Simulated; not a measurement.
# LaMnSi2: parallel and opposed starts, part 2 of 2

Aim: find out whether LaMnSi2 carries moments, and which collinear order costs least.

Plane-wave spin-polarised DFT; first run at PBEsol; each input names its own settings.

So far, largest site moment (μB): step 2 (start 1: ferro ++) 1.66; step 3 (order 2, typed as antiferro +−) 2.01; step 4 (run 3 (antiferro q=(0,0,1/2) +−+−)) 1.94.

In doubt: warnings of the run leave room for a lower electronic state (steps 5, 6), so energies may not be the lowest and differences between runs may mislead.

**5. Run 4 (antiferro q=(0,1/2,0) +−+−)**

Level of this step: PBEsol; plane-wave spin-polarised DFT, collinear, default PAW files, self-consistent single point.

A self-consistent run from these starting moments shows which magnetic state they lead to.

The cell is doubled to 16 atoms to hold this order.

This run holds the same structure in another cell (b 9.085 → 18.170 Å, c 8.146 → 4.073 Å).

File input.yaml:

```yaml
crystal:
  lattice:
    - [2.0955, -8.84, 0.0]
    - [4.191, 17.68, 0.0]
    - [0.0, 0.0, 4.073]
  atoms:
    - { symbol: La, position: [0.8948, 0.0526, 0.25] }
    - { symbol: La, position: [0.8948, 0.5526, 0.25] }
    - { symbol: La, position: [0.1052, 0.4474, 0.75] }
    - { symbol: La, position: [0.1052, 0.9474, 0.75] }
    - { symbol: Mn, position: [0.2522, 0.3739, 0.25], spin: 3.5 }
    - { symbol: Mn, position: [0.2522, 0.8739, 0.25], spin: -3.5 }
    - { symbol: Mn, position: [0.7478, 0.1261, 0.75], spin: 3.5 }
    - { symbol: Mn, position: [0.7478, 0.6261, 0.75], spin: -3.5 }
    - { symbol: Si, position: [0.545, 0.2275, 0.25] }
    - { symbol: Si, position: [0.545, 0.7275, 0.25] }
    - { symbol: Si, position: [0.455, 0.2725, 0.75] }
    - { symbol: Si, position: [0.455, 0.7725, 0.75] }
    - { symbol: Si, position: [0.684, 0.158, 0.25] }
    - { symbol: Si, position: [0.684, 0.658, 0.25] }
    - { symbol: Si, position: [0.316, 0.342, 0.75] }
    - { symbol: Si, position: [0.316, 0.842, 0.75] }
magnetization:
  spin_polarized: true
kpoints:
  mp_grid: { grid: [8, 4, 8] }
hamiltonian:
  xc: pbesol
scf:
  occupations: { method: fermi_dirac, width: 0.1 }
checkpoint:
  write: ground.run
  compress: false
  write_wavefunctions: false
  write_every: 100000
```

The run is started by

```
> dft run input.yaml --threads 4 --pin off --max-ram 15360MiB --backend cpu --events-out ev --progress --plain --runs-dir out
```

Numbers of over 12 decimals in the logs are rounded to 6 here.

The program printed:

```text
[...]
Crystal: 16 atoms, lattice volume = 301.797 Å³
Basis set: ecut = 420 eV, 5911 PW (Γ), FFT grids on a1, 2a1+a2, a3
Bands: 91, of which v1, the nominal top of the filled ones, is band 68 counted from 1 (67 counted from 0)
Symmetry: 4 space group operations
[...]
k-points: 90 of 256
[...]
Starting moments: Σ|m| = 14 μB on 4 of 16 sites
[...]
Free energy (F): -45101.575660 eV
[...]
Internal energy: -45101.237506 eV  (E = F + TS)
E sigma→0 (E₀):  -45101.406583 eV
Entropy (-TS):   -0.338154 eV (-21.135 meV/atom)
Fermi energy:    11.828953 eV
[...]
[key lines of the parts left out:]
SCF converged after 13 iterations
Magnetization: 0.0000 μB (68.0000 up, 68.0000 down)
```

Run time: 2.3 min. Hardware: 4 threads of Arm Neoverse V1, shared host; peak memory 3.2 GiB.

The run ends antiferromagnetic, with moments up to 1.88 μB, 10.2 meV an atom above the first run in free energy.

**6. Order 5, typed as antiferro q=(0,1/2,1/2) +−+−**

The density is converged from the given moments; the state reached depends on that start.

The cell is doubled to 16 atoms to hold this order.

This run holds the same structure in another cell (c 4.073 → 9.956 Å, α 90.0 → 24.1°, β 90.0 → 144.6°).

File input.yaml:

```yaml
crystal:
  lattice:
    - [2.0955, -8.84, 0.0]
    - [4.191, 17.68, 0.0]
    - [2.0955, 8.84, 4.073]
  atoms:
    - { symbol: La, position: [0.8948, 0.9276, 0.25] }
    - { symbol: La, position: [0.8948, 0.4276, 0.25] }
    - { symbol: La, position: [0.1052, 0.0724, 0.75] }
    - { symbol: La, position: [0.1052, 0.5724, 0.75] }
    - { symbol: Mn, position: [0.2522, 0.2489, 0.25], spin: 3.5 }
    - { symbol: Mn, position: [0.2522, 0.7489, 0.25], spin: -3.5 }
    - { symbol: Mn, position: [0.7478, 0.7511, 0.75], spin: 3.5 }
    - { symbol: Mn, position: [0.7478, 0.2511, 0.75], spin: -3.5 }
    - { symbol: Si, position: [0.545, 0.1025, 0.25] }
    - { symbol: Si, position: [0.545, 0.6025, 0.25] }
    - { symbol: Si, position: [0.455, 0.8975, 0.75] }
    - { symbol: Si, position: [0.455, 0.3975, 0.75] }
    - { symbol: Si, position: [0.684, 0.033, 0.25] }
    - { symbol: Si, position: [0.684, 0.533, 0.25] }
    - { symbol: Si, position: [0.316, 0.967, 0.75] }
    - { symbol: Si, position: [0.316, 0.467, 0.75] }
magnetization:
  spin_polarized: true
kpoints:
  mp_grid: { grid: [8, 4, 8] }
hamiltonian:
  xc: pbesol
scf:
  occupations: { method: fermi_dirac, width: 0.1 }
checkpoint:
  write: ground.run
  compress: false
  write_wavefunctions: false
  write_every: 100000
```

The program printed:

```text
[...]
Crystal: 16 atoms, lattice volume = 301.797 Å³
Basis set: ecut = 420 eV, 5911 PW (Γ), FFT grids on a1+a2−a3, −a1−a3, −a1
Bands: 91, of which v1, the nominal top of the filled ones, is band 68 counted from 1 (67 counted from 0)
Symmetry: 2 space group operations
[...]
k-points: 132 of 256
[...]
Starting moments: Σ|m| = 14 μB on 4 of 16 sites
[...]
Free energy (F): -45101.438458 eV
[...]
Internal energy: -45101.042666 eV  (E = F + TS)
E sigma→0 (E₀):  -45101.240562 eV
Entropy (-TS):   -0.395791 eV (-24.737 meV/atom)
Fermi energy:    11.774698 eV
[...]
[key lines of the parts left out:]
SCF converged after 13 iterations
Magnetization: 0.0000 μB (68.0000 up, 68.0000 down)
```

Elapsed: 2.6 min, on 4 threads; peak memory 4 GiB; 10 min of CPU time.

The run ends antiferromagnetic, with moments up to 1.66 μB, 18.8 meV an atom above the first run in free energy.

**7. Ranking**

Lowest of the starts tried; no proof of the ground state. Ranking, by row:

```tsv
typed order	final state	order kept	energy over the lowest (meV an atom)	energy (meV a magnetic atom)	largest moment (μB)	net moment (μB a cell)	atoms
ferro ++	ferromagnetic	yes	0	0	1.664	3.348	8
antiferro q=(0,0,1/2) +-+-	antiferromagnetic	yes	5.293	21.17	1.941	0	16
antiferro q=(0,1/2,0) +-+-	antiferromagnetic	yes	10.21	40.86	1.883	0	16
antiferro q=(0,1/2,1/2) +-+-	antiferromagnetic	yes	18.79	75.16	1.664	0	16
antiferro +-	antiferromagnetic	yes	21.49	85.97	2.013	0	8
```

**8. Against a Heisenberg model**

Couplings from a run on the lowest state (constrained moments), the nearest shells, then any above a tenth of the largest J:

```tsv
pair	distance (Å)	mean J (meV)	range within the shell (meV)
Mn–Mn	2.92	-2.02	0
Mn–Mn	4.07	2.97	0
Mn–Mn	4.19	5.71	0
Mn–Mn	5.84	0.521	0
Mn–Mn	6.46	-0.0903	0
Mn–Mn	6.61	-0.176	0
Mn–Mn	8.15	-0.0319	0
Mn–Mn	8.38	-0.176	0
Mn–Mn	8.77	0.594	0
```

With E = −Σ J e·e over ordered pairs, summed pair by pair out to 11.69 Å, the orders cost (meV a magnetic atom):

```tsv
typed order	self-consistent	from the couplings
ferro ++	0.0	0.0
antiferro q=(0,0,1/2) +-+-	21.2	6.7
antiferro q=(0,1/2,0) +-+-	40.9	22.1
antiferro q=(0,1/2,1/2) +-+-	75.2	27.7
antiferro +-	86.0	-11.9
```

**9. Outcome**

| Item | Value |
| --- | --- |
| lowest state found | ferromagnetic (typed ferro ++) |
| largest site moment in that state | 1.66 μB |
| net moment a cell in that state | 3.35 μB |
| next state | antiferromagnetic, 21.2 meV a magnetic atom higher |

Of the runs that finished, the ferromagnetic state from the start «ferro ++» lies lowest, with moments up to 1.66 μB, 21 meV a magnetic atom below the next, an antiferromagnetic state. A coupling run on the lowest state with moments reads a negative rotation (-27 meV a cell at q = (0.40, -0.40, 0.00) of its cell, a point of a coarse mesh), so another order, collinear or not, may lie lower; for orders in the ranking the self-consistent energies outweigh this reading. The couplings rank the orders otherwise than the self-consistent runs; why was not tested.

**Limits.** Only free energies at a smearing of 0.1 eV are compared; with states at the Fermi level the differences shift at zero width. Only 5 distinct collinear end states were compared; further patterns, canted and longer-period orders are not in the ranking. The cell is a database entry; whether it is the phase that this substance takes at low temperature was not checked, so the results belong to this structure alone.

[Logs and program files are shortened in this print: banners, set-up blocks, solver, clock and traceback lines can be left out without a mark of their own.]

[Logs are printed without paths, hosts, clocks, repeated set-up lines and the standing remarks that a program may print on its own settings, such as how far it seeks lower states.]

[Hosts, paths, dates, database ids (printed as entryN), source tags and the programs' standing remarks are cut or masked in the printed files.]

[Where a cell is said to come from a database of computed structures, the database is the Materials Project.]
